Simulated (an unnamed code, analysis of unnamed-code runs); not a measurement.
# H_As (0) in a 54-atom cell of AlAs (F-43m)

Wanted: the geometry of H_As at charge 0 in AlAs (F-43m), and the states that it brings. We take a cell of 54 host atoms with 1 As taken out and 1 H put in.

Program: the unnamed code. Level of theory: plane-wave PAW DFT, PBE; relaxation and single points of a defect supercell. Results are calculated unless marked as measured.

## (1) Starting point

The cell holds 54 atoms: 27 Al, 26 As and 1 H. Its edges and angles: a = 12.150 Å, b = 12.150 Å, c = 12.150 Å, α = 60.0°, β = 60.0°, γ = 60.0°. It derives from AlAs (space group F-43m). Nearest the centre at fractional (0.417, 0.417, 0.417): H28 at 0.00 Å, Al29 at 2.48 Å, Al45 at 2.48 Å, Al33 at 2.48 Å, Al27 at 2.48 Å, As16 at 4.05 Å, As24 at 4.05 Å, As12 at 4.05 Å.

Coordinates:

```xyz
54
Lattice="0.0000 8.5915 8.5915 8.5915 0.0000 8.5915 8.5915 8.5915 0.0000" Properties=species:S:1:pos:R:3 pbc="T T T"
Al    0.0000    0.0000    0.0000
As    1.4319    1.4319    1.4319
Al    2.8638    2.8638    0.0000
As    4.2957    4.2957    1.4319
Al    5.7276    5.7276    0.0000
As    7.1596    7.1596    1.4319
Al    2.8638    0.0000    2.8638
As    4.2957    1.4319    4.2957
Al    5.7276    2.8638    2.8638
As    7.1596    4.2957    4.2957
Al    8.5915    5.7276    2.8638
As   10.0234    7.1596    4.2957
Al    5.7276    0.0000    5.7276
As    7.1596    1.4319    7.1596
Al    8.5915    2.8638    5.7276
As   10.0234    4.2957    7.1596
Al   11.4553    5.7276    5.7276
As   12.8872    7.1596    7.1596
Al    0.0000    2.8638    2.8638
As    1.4319    4.2957    4.2957
Al    2.8638    5.7276    2.8638
As    4.2957    7.1596    4.2957
Al    5.7276    8.5915    2.8638
As    7.1596   10.0234    4.2957
Al    2.8638    2.8638    5.7276
As    4.2957    4.2957    7.1596
Al    5.7276    5.7276    5.7276
H     7.1596    7.1596    7.1596
Al    8.5915    8.5915    5.7276
As   10.0234   10.0234    7.1596
Al    5.7276    2.8638    8.5915
As    7.1596    4.2957   10.0234
Al    8.5915    5.7276    8.5915
As   10.0234    7.1596   10.0234
Al   11.4553    8.5915    8.5915
As   12.8872   10.0234   10.0234
Al    0.0000    5.7276    5.7276
As    1.4319    7.1596    7.1596
Al    2.8638    8.5915    5.7276
As    4.2957   10.0234    7.1596
Al    5.7276   11.4553    5.7276
As    7.1596   12.8872    7.1596
Al    2.8638    5.7276    8.5915
As    4.2957    7.1596   10.0234
Al    5.7276    8.5915    8.5915
As    7.1596   10.0234   10.0234
Al    8.5915   11.4553    8.5915
As   10.0234   12.8872   10.0234
Al    5.7276    5.7276   11.4553
As    7.1596    7.1596   12.8872
Al    8.5915    8.5915   11.4553
As   10.0234   10.0234   12.8872
Al   11.4553   11.4553   11.4553
As   12.8872   12.8872   12.8872
```

Screening for the image-charge correction: ε∞ = 9.51, ε0 = 11.54, computed on the host (DFPT, PBEsol, on the r2SCAN cell), and a cell off the functional's own equilibrium shifts the ionic part.

The cell's shortest repeat is 12.2 Å.

## (2) Relaxation, PBE

Random displacements of about 0.05 Å break the site symmetry at the start, so that the relaxation can reach a distorted minimum if there is one. Forces are taken at the zone centre alone.

File q0.relax_smeared/input.yaml:

```yaml
crystal:
  lattice:
    - [0.0, 2.86382453, 2.86382453]
    - [2.86382453, 0.0, 2.86382453]
    - [2.86382453, 2.86382453, 0.0]
  atoms:
    - { symbol: Al, position: [0.0, 0.0, 0.0] }
    - { symbol: As, position: [0.25, 0.25, 0.25] }
  supercell: [3, 3, 3]
  defects: [{ substitution: { at: 27, symbol: H } }]
basis:
  ecutwfc: 420
  xc_grid: 2
hamiltonian:
  xc: pbe
  pseudopotentials: { kind: paw, paw: { folder: soft_1 } }
kpoints:
  mp_grid: { grid: [1, 1, 1] }
scf:
  occupations: { method: fermi_dirac, width: 0.01 }
  max_iter: 80
output:
  forces: true
  charged_corrections: { epsilon: 9.51, static_epsilon: 11.54 }
relax:
  f_tol: 0.01
  max_steps: 80
  random_displacement: { amplitude: 0.05, seed: 9028 }
checkpoint:
  write: "../q0.relax_smeared.run"
  compress: false
  write_wavefunctions: true
  write_every: 100000
```

Run with:

```sh
> dft run input.yaml --threads 4 --pin off --max-ram 7536MiB --backend cpu --events-out ev --progress --plain --runs-dir out
```

Numbers of over 12 decimals in the logs are rounded to 6 here.

The program printed:

```text
[... repeated set-up lines and file paths are left out, and long positions are rounded to six places ...]
Engine: dft, aarch64-unknown-linux-gnu
Pseudopotentials: kind: paw
Pseudopotential: Al, paw, valence charge 3, recommended cutoff 420 eV (normal), soft_1/Al.paw
Pseudopotential: As, paw, valence charge 15, recommended cutoff 420 eV (normal), soft_1/As.paw
Pseudopotential: H, paw, valence charge 1, recommended cutoff 420 eV (normal), soft_1/H.paw
Functional definition: PBE
  parameter kappa = 0.804
  parameter beta = 0.066725
  exchange = pbe_x(kappa = kappa, mu = beta*pi^2/3)
  correlation = pbe_c(beta = beta)
Crystal: 54 atoms, lattice volume = 1268.332 Å³
Basis set: ecut = 420 eV, 24933 PW (Γ), exchange–correlation on 180×180×180 points (8 copies of the dense FFT grid, shifted against one another)
Bands: 290, of which v1, the nominal top of the filled ones, is band 236 counted from 1 (235 counted from 0)
Symmetry: 1 space group operations
k-points: 1
Non-local potential: Al, projectors of the file, l = 0: 2, l = 1: 2, l = 2: 1
Non-local potential: As, projectors of the file, l = 0: 2, l = 1: 2, l = 2: 3, l = 3: 1
Non-local potential: H, projectors of the file, l = 0: 2, l = 1: 1
PAW form: soft (Blöchl's): semilocal exchange-correlation on the pseudo side does not see the compensation charge
PAW one-centre angular grid: Al, 110 points (default); XC on 64 Gauss nodes
PAW one-centre angular grid: As, 590 points (default); XC on 64 Gauss nodes
PAW one-centre angular grid: H, 110 points (default); XC on 64 Gauss nodes
Initial density: superposition of atomic densities (chi_scale 0.1, normalization cell), built separately for each of the 2 bonded fragments (scf.initial_density.interfragment_charge_transfer: auto; true builds it for the cell as a whole; [...]
Initial wavefunctions: pseudopotential atomic-orbital guess
Functional: x = pbe(κ = 0.804, μ = 0.219515), c = pbe(β = 0.066725)
SCF iter   1: F=—  HF=-140803.068211 eV  |F-HF|=—  |Δ(HF+E_count)|=         —  Δρ=3.80e-2  dr2=2.51e1  ethr=3.10e-3  ⟨swp⟩=6.0  Hψ=1115  notcnv=0  defer=9
preconditioner: auto → Resta (q_TF=auto, 2.314 Å⁻¹)  ε∞=4.6  [insulator: Δε(μ)=0.296 eV  Ē_g=8.025 eV  σ=0.010 eV  W_gap=1.00  n_scr=282 (ndim 8)  ℏωp=15.2 eV  f_vac=0.000  D(μ)=0.00/eV (n_scr^D=0)  ε∞_Penn≈4.6]
SCF iter   2: F=—  HF=-140799.296967 eV  |F-HF|=—  |Δ(HF+E_count)|=    3.77e0  Δρ=2.31e-2  dr2=8.55e0  ethr=3.10e-3  ⟨swp⟩=3.0  Hψ=394  notcnv=0  defer=37
SCF iter   3: F=—  HF=-140798.346598 eV  |F-HF|=—  |Δ(HF+E_count)|=   9.50e-1  Δρ=8.91e-3  dr2=3.57e0  ethr=1.81e-3  ⟨swp⟩=3.0  Hψ=659  notcnv=0  defer=37
SCF iter   4: F=—  HF=-140798.102977 eV  |F-HF|=—  |Δ(HF+E_count)|=   2.44e-1  Δρ=6.37e-3  dr2=1.88e0  ethr=7.57e-4  ⟨swp⟩=3.0  Hψ=340  notcnv=0  defer=37
SCF iter   5: F=—  HF=-140798.005133 eV  |F-HF|=—  |Δ(HF+E_count)|=   9.78e-2  Δρ=3.18e-3  dr2=4.57e-1  ethr=3.97e-4  ⟨swp⟩=2.0  Hψ=336  notcnv=0  defer=37
SCF iter   6: F=—  HF=-140798.082125 eV  |F-HF|=—  |Δ(HF+E_count)|=   7.70e-2  Δρ=5.24e-3  dr2=1.31e0  ethr=9.68e-5  ⟨swp⟩=3.0  Hψ=354  notcnv=0  defer=37  recentre
SCF iter   7: F=—  HF=-140798.034863 eV  |F-HF|=—  |Δ(HF+E_count)|=   4.73e-2  Δρ=3.47e-3  dr2=6.18e-1  ethr=9.68e-5  ⟨swp⟩=2.0  Hψ=314  notcnv=0  defer=37
SCF iter   8: F=—  HF=-140798.032008 eV  |F-HF|=—  |Δ(HF+E_count)|=   2.85e-3  Δρ=1.74e-3  dr2=1.67e-1  ethr=9.68e-5  ⟨swp⟩=1.0  Hψ=253  notcnv=0  defer=37
SCF iter   9: F=—  HF=-140798.032511 eV  |F-HF|=—  |Δ(HF+E_count)|=   5.03e-4  Δρ=1.54e-3  dr2=1.30e-1  ethr=3.54e-5  ⟨swp⟩=2.0  Hψ=271  notcnv=0  defer=37
SCF iter  10: F=—  HF=-140798.031140 eV  |F-HF|=—  |Δ(HF+E_count)|=   1.37e-3  Δρ=7.07e-4  dr2=2.93e-2  ethr=2.76e-5  ⟨swp⟩=1.0  Hψ=253  notcnv=0  defer=37
SCF iter  11: F=—  HF=-140798.030716 eV  |F-HF|=—  |Δ(HF+E_count)|=   4.24e-4  Δρ=8.90e-5  dr2=4.65e-4  ethr=6.22e-6  ⟨swp⟩=2.0  Hψ=254  notcnv=0  defer=37
SCF iter  12: F=—  HF=-140798.030985 eV  |F-HF|=—  |Δ(HF+E_count)|=   2.70e-4  Δρ=9.19e-5  dr2=4.50e-4  ethr=9.85e-8  ⟨swp⟩=2.0  Hψ=518  notcnv=0  defer=37
SCF iter  13: F=—  HF=-140798.030980 eV  |F-HF|=—  |Δ(HF+E_count)|=   5.43e-6  Δρ=1.52e-5  dr2=7.84e-6  ethr=9.53e-8  ⟨swp⟩=1.0  Hψ=253  notcnv=0  defer=37
SCF iter  14: F=—  HF=-140798.030981 eV  |F-HF|=—  |Δ(HF+E_count)|=   8.07e-7  Δρ=1.14e-5  dr2=7.25e-6  ethr=5.30e-10  ⟨swp⟩=4.0  Hψ=994  notcnv=0
SCF iter  15: F=—  HF=-140798.030981 eV  |F-HF|=—  |Δ(HF+E_count)|=   2.95e-7  Δρ=1.09e-5  dr2=5.63e-6  ethr=1.54e-9  ⟨swp⟩=2.0  Hψ=299  notcnv=0  defer=37
SCF iter  16: F=-140798.030980 eV  HF=-140798.030981 eV  |F-HF|=5.13e-7  |Δ(HF+E_count)|=   8.77e-8  Δρ=4.95e-6  dr2=9.00e-7  ethr=5.30e-10  ⟨swp⟩=2.0  Hψ=785  notcnv=0
SCF 1 converged in 16 iterations: F = -140798.030980 eV  dr2 = 9.00e-7
  greatest PAW one-centre occupation: 0.999 electrons in one spin orbital (limit 2), on the As atom at site 39 (counted from 0), in its partial waves of l = 2
relax step   1: F+E_penalty+E_count = -140798.03098046 eV  Δ(F+E_penalty+E_count) = +0.000e0 eV  max|allowed force component| = 8.257e-1 eV/Å  Δτ_max = 0.0000 Å  (16 SCF iters, dr2 threshold 2.50e-6 eV, accepted)
[... the SCF cycles and remarks between the steps are left out from here to the last step ...]
relax step   2: F+E_penalty+E_count = -140798.89352534 eV  Δ(F+E_penalty+E_count) = -8.625e-1 eV  max|allowed force component| = 1.555e0 eV/Å  Δτ_max = 0.1994 Å  (9 SCF iters, dr2 threshold 4.26e-5 eV, accepted)
relax step   3: F+E_penalty+E_count = -140799.39764614 eV  Δ(F+E_penalty+E_count) = -5.041e-1 eV  max|allowed force component| = 1.796e0 eV/Å  Δτ_max = 0.1960 Å  (5 SCF iters, dr2 threshold 1.00e-4 eV, accepted)
relax step   4: F+E_penalty+E_count = -140799.95703770 eV  Δ(F+E_penalty+E_count) = -5.594e-1 eV  max|allowed force component| = 1.567e0 eV/Å  Δτ_max = 0.1952 Å  (5 SCF iters, dr2 threshold 1.00e-4 eV, accepted)
relax step   5: F+E_penalty+E_count = -140800.47610699 eV  Δ(F+E_penalty+E_count) = -5.191e-1 eV  max|allowed force component| = 7.814e-1 eV/Å  Δτ_max = 0.1950 Å  (4 SCF iters, dr2 threshold 1.00e-4 eV, accepted)
relax step   6: F+E_penalty+E_count = -140800.72691894 eV  Δ(F+E_penalty+E_count) = -2.508e-1 eV  max|allowed force component| = 5.306e-1 eV/Å  Δτ_max = 0.1948 Å  (4 SCF iters, dr2 threshold 1.00e-4 eV, accepted)
relax step   7: F+E_penalty+E_count = -140800.85682267 eV  Δ(F+E_penalty+E_count) = -1.299e-1 eV  max|allowed force component| = 1.364e-1 eV/Å  Δτ_max = 0.1970 Å  (5 SCF iters, dr2 threshold 7.00e-5 eV, accepted)
relax step   8: F+E_penalty+E_count = -140800.88771291 eV  Δ(F+E_penalty+E_count) = -3.089e-2 eV  max|allowed force component| = 8.083e-2 eV/Å  Δτ_max = 0.2000 Å  (7 SCF iters, dr2 threshold 1.23e-6 eV, accepted)
relax step   9: F+E_penalty+E_count = -140800.90439125 eV  Δ(F+E_penalty+E_count) = -1.668e-2 eV  max|allowed force component| = 8.405e-2 eV/Å  Δτ_max = 0.2000 Å  (7 SCF iters, dr2 threshold 4.32e-7 eV, accepted)
relax step  10: F+E_penalty+E_count = -140800.92016365 eV  Δ(F+E_penalty+E_count) = -1.577e-2 eV  max|allowed force component| = 1.553e-1 eV/Å  Δτ_max = 0.1935 Å  (6 SCF iters, dr2 threshold 2.48e-6 eV, accepted)
relax step  11: F+E_penalty+E_count = -140800.94567924 eV  Δ(F+E_penalty+E_count) = -2.552e-2 eV  max|allowed force component| = 1.751e-1 eV/Å  Δτ_max = 0.1987 Å  (5 SCF iters, dr2 threshold 2.41e-5 eV, accepted)
relax step  12: F+E_penalty+E_count = -140800.97936420 eV  Δ(F+E_penalty+E_count) = -3.368e-2 eV  max|allowed force component| = 1.638e-1 eV/Å  Δτ_max = 0.1970 Å  (5 SCF iters, dr2 threshold 3.07e-5 eV, accepted)
relax step  13: F+E_penalty+E_count = -140801.03377246 eV  Δ(F+E_penalty+E_count) = -5.441e-2 eV  max|allowed force component| = 1.342e-1 eV/Å  Δτ_max = 0.1954 Å  (5 SCF iters, dr2 threshold 2.35e-5 eV, accepted)
relax step  14: F+E_penalty+E_count = -140801.06994634 eV  Δ(F+E_penalty+E_count) = -3.617e-2 eV  max|allowed force component| = 1.260e-1 eV/Å  Δτ_max = 0.1964 Å  (6 SCF iters, dr2 threshold 1.21e-5 eV, accepted)
relax step  15: F+E_penalty+E_count = -140801.08338811 eV  Δ(F+E_penalty+E_count) = -1.344e-2 eV  max|allowed force component| = 1.418e-1 eV/Å  Δτ_max = 0.0787 Å  (5 SCF iters, dr2 threshold 1.07e-5 eV, accepted)
relax step  16: F+E_penalty+E_count = -140801.08528809 eV  Δ(F+E_penalty+E_count) = -1.900e-3 eV  max|allowed force component| = 1.323e-1 eV/Å  Δτ_max = 0.1098 Å  (5 SCF iters, dr2 threshold 1.77e-5 eV, accepted)
relax step  17: F+E_penalty+E_count = -140801.09323877 eV  Δ(F+E_penalty+E_count) = -7.951e-3 eV  max|allowed force component| = 5.198e-2 eV/Å  Δτ_max = 0.0523 Å  (4 SCF iters, dr2 threshold 1.52e-5 eV, accepted)
relax step  18: F+E_penalty+E_count = -140801.09226836 eV  Δ(F+E_penalty+E_count) = +9.704e-4 eV  max|allowed force component| = 4.854e-2 eV/Å  Δτ_max = 0.0612 Å  (6 SCF iters, dr2 threshold 4.17e-7 eV, rejected (line search))
relax step  19: F+E_penalty+E_count = -140801.09476961 eV  Δ(F+E_penalty+E_count) = -1.531e-3 eV  max|allowed force component| = 1.393e-2 eV/Å  Δτ_max = 0.0235 Å  (6 SCF iters, accepted)
SCF iter   1: F=—  HF=-140801.095084 eV  |F-HF|=—  |Δ(HF+E_count)|=         —  Δρ=4.07e-4  dr2=1.78e-3  ethr=4.56e-6  ⟨swp⟩=5.0  Hψ=690  notcnv=0  defer=40
SCF iter   2: F=—  HF=-140801.094894 eV  |F-HF|=—  |Δ(HF+E_count)|=   1.90e-4  Δρ=2.29e-4  dr2=5.58e-4  ethr=3.77e-7  ⟨swp⟩=2.0  Hψ=335  notcnv=0  defer=40
SCF iter   3: F=—  HF=-140801.094821 eV  |F-HF|=—  |Δ(HF+E_count)|=   7.26e-5  Δρ=2.20e-5  dr2=6.23e-6  ethr=1.18e-7  ⟨swp⟩=2.0  Hψ=331  notcnv=0  defer=40
SCF iter   4: F=—  HF=-140801.095141 eV  |F-HF|=—  |Δ(HF+E_count)|=   3.20e-4  Δρ=9.85e-6  dr2=1.40e-6  ethr=1.32e-9  ⟨swp⟩=2.0  Hψ=476  notcnv=0  defer=40
SCF iter   5: F=—  HF=-140801.095142 eV  |F-HF|=—  |Δ(HF+E_count)|=   6.41e-8  Δρ=3.58e-6  dr2=2.13e-7  ethr=2.97e-10  ⟨swp⟩=2.0  Hψ=476  notcnv=0  defer=40
SCF iter   6: F=-140801.095142 eV  HF=-140801.095142 eV  |F-HF|=1.41e-8  |Δ(HF+E_count)|=   1.55e-7  Δρ=9.79e-7  dr2=1.98e-8  ethr=2.12e-11  ⟨swp⟩=4.0  Hψ=821  notcnv=0
SCF 20 converged in 6 iterations: F = -140801.095142 eV  dr2 = 1.98e-8
relax step  20: F+E_penalty+E_count = -140801.09514172 eV  Δ(F+E_penalty+E_count) = -3.721e-4 eV  max|allowed force component| = 5.266e-3 eV/Å  Δτ_max = 0.0171 Å  (6 SCF iters, accepted)
NSCF: frozen V_eff on 1 k-points
the band table was solved once a step of the walk had ended and its energy, with any forces and stress, was formed, with the checks that follow a solve (1037 applications of the Hamiltonian). They found nothing against the state; [...]
SCF converged after 6 iterations
Free energy (F): -140801.095142 eV
Harris-Foulkes:  -140801.095142 eV  (|F-HF|=1.41e-8)
Internal energy: -140801.095142 eV  (E = F + TS)
E sigma→0 (E₀):  -140801.095142 eV
Fermi energy:    6.623369 eV
--- Per-component energies (eV) ---
  E_band       = -7204.434581
  E_kinetic    = 3176.007831
  E_local      = -63994.622615  (includes V_loc(G=0)·N_el)
  E_nonlocal   = -9959.906199
  E_hartree    = 34654.001601
  E_xc         = -2851.786201
  E_vxc        = -2710.057829  (∫ρ·V_xc dr)
  E_paw        = -65029.082428  (= ΣΔE_a)
  E_vpaw       = -3023.860458  (= ΣTr[D̂ρ^β])
  E_aug_tail   = -0.001174  (compensation charges beyond the density's cutoff)
  E_ewald      = -36795.705957
  E_smearing   = -0.000000  (= −TS)
  E_closure    = 0.000000  (closes the sum)
  Σ components = -140801.095142   (vs F -140801.095142, Δ=0.00e0)
--- Forces (eV/Å), atoms counted from 1 ---
  atom   1  Al    -0.00014050    -0.00031848    -0.00013664
  atom   2  As     0.00011228     0.00050159    -0.00061082
  [... 9 atoms left out ...]
  atom  12  As     0.00058506     0.00112485    -0.00057848
  [... 3 atoms left out ...]
  atom  16  As    -0.00224209     0.00196566     0.00026751
  [... 7 atoms left out ...]
  atom  24  As     0.00032967     0.00109398    -0.00025005
  [... 2 atoms left out ...]
  atom  27  Al     0.00160218     0.00233828     0.00151288
  atom  28  H      0.00103826    -0.00042261    -0.00121068
  atom  29  Al    -0.00205148    -0.00191908     0.00127894
  atom  30  As    -0.00001764     0.00013832     0.00005082
  [... 1 atom left out ...]
  atom  32  As     0.00047953     0.00053057    -0.00192751
  atom  33  Al     0.00526564    -0.00490548     0.00329472
  [... 11 atoms left out ...]
  atom  45  Al    -0.00416848     0.00372876     0.00039784
  [... 9 atoms left out ...]
  max |Σ_I F_I| component: 3.30e-5 eV/Å
--- Band table (eV) ---
  k-point 0: bands = ["-28.7687", "-28.7682", "-28.7569", "-28.7568", [... 282 left out ...] "10.5151", "10.5649", "10.5837", "10.6232"]
--- Relaxed structure (20 steps of the walk, 19 accepted, 0 SCFs on fresh bases) ---
  F+E_penalty+E_count = -140801.09514172 eV   max|allowed force component| = 5.266e-3 eV/Å
  atoms:
    - { symbol: Al, position: [-0.003475, -0.003373, 0.003945] }
    - { symbol: As, position: [0.079710, 0.079726, 0.087595] }
    [... 9 atoms left out ...]
    - { symbol: As, position: [0.082137, 0.414096, 0.750792] }
    [... 3 atoms left out ...]
    - { symbol: As, position: [0.098956, 0.740517, 0.414545] }
    [... 7 atoms left out ...]
    - { symbol: As, position: [0.413716, 0.082363, 0.750953] }
    [... 2 atoms left out ...]
    - { symbol: Al, position: [0.332752, 0.333123, 0.346131] }
    - { symbol: H, position: [0.528426, 0.527652, 0.306213] }
    - { symbol: Al, position: [0.332777, 0.333126, 0.656555] }
    - { symbol: As, position: [0.413432, 0.413445, 0.749184] }
    [... 1 atom left out ...]
    - { symbol: As, position: [0.415963, 0.748301, 0.080544] }
    - { symbol: Al, position: [0.362421, 0.650581, 0.327766] }
    [... 11 atoms left out ...]
    - { symbol: Al, position: [0.651898, 0.362687, 0.326990] }
    [... 9 atoms left out ...]
```

Run time: 2.2 min. Hardware: 4 threads of Arm Neoverse V2, shared host; peak memory 1.6 GiB; 8.3 min of CPU time.

Relaxation path:

| step | energy less that of the first step (eV) | largest force component (eV/Å) |
| --- | --- | --- |
| 1 | 0.0000 | 0.8257 |
| 2 | -0.8625 | 1.5552 |
| 3 | -1.3667 | 1.7964 |
| 4 | -1.9261 | 1.5672 |
| 5 | -2.4451 | 0.7814 |
| 6 | -2.6959 | 0.5306 |
| 7 | -2.8258 | 0.1364 |
| 8 | -2.8567 | 0.0808 |
| 9 | -2.8734 | 0.0841 |
| 10 | -2.8892 | 0.1553 |
| 11 | -2.9147 | 0.1751 |
| 12 | -2.9484 | 0.1638 |
| 13 | -3.0028 | 0.1342 |
| 14 | -3.0390 | 0.1260 |
| 15 | -3.0524 | 0.1418 |
| 16 | -3.0543 | 0.1323 |
| 17 | -3.0623 | 0.0520 |
| 18 | -3.0613 | 0.0485 |
| 19 | -3.0638 | 0.0139 |
| 20 | -3.0642 | 0.0053 |

Relaxation step 18 was tried and not accepted.

The atoms that moved most (Å, from the sites as typed, ahead of the random displacement, the mean shift of all atoms taken out):

| atom | dx | dy | dz | length |
| --- | --- | --- | --- | --- |
| H28 | -0.004 | 0.004 | 1.905 | 1.905 |
| Al33 | -0.195 | 0.194 | 0.103 | 0.294 |
| Al45 | 0.189 | -0.189 | 0.117 | 0.292 |
| As40 | 0.112 | -0.112 | 0.046 | 0.165 |
| As16 | -0.108 | 0.108 | 0.044 | 0.159 |
| Al27 | 0.100 | 0.097 | -0.015 | 0.140 |
| Al29 | -0.097 | -0.099 | -0.015 | 0.140 |
| As26 | 0.043 | 0.043 | -0.064 | 0.088 |

The largest force component ends at 0.0053 eV/Å, within the tolerance of 0.01 eV/Å. The energy fell by 3.06 eV, counted from the randomly displaced start.

Neighbours of H28 at the end:

| atom | distance (Å) |
| --- | --- |
| Al45 | 1.788 |
| Al33 | 1.794 |
| As44 | 3.050 |
| As32 | 3.050 |
| As46 | 3.050 |
| As34 | 3.051 |
| Al49 | 3.160 |
| Al51 | 3.160 |

[end of part 1 of 2]

[Logs are printed without paths, hosts, clocks, repeated set-up lines and the standing remarks that a program may print on its own settings, such as how far it seeks lower states.]

[Hosts, paths, dates, database ids (printed as entryN), source tags and the programs' standing remarks are cut or masked in the printed files.]

[A defect's name tells the site on which it was built; relaxed atoms can leave that site.]

[For some hosts the program warned that the k-mesh of the response run may be too coarse for force constants and the static dielectric constant; such warnings are not shown here.]
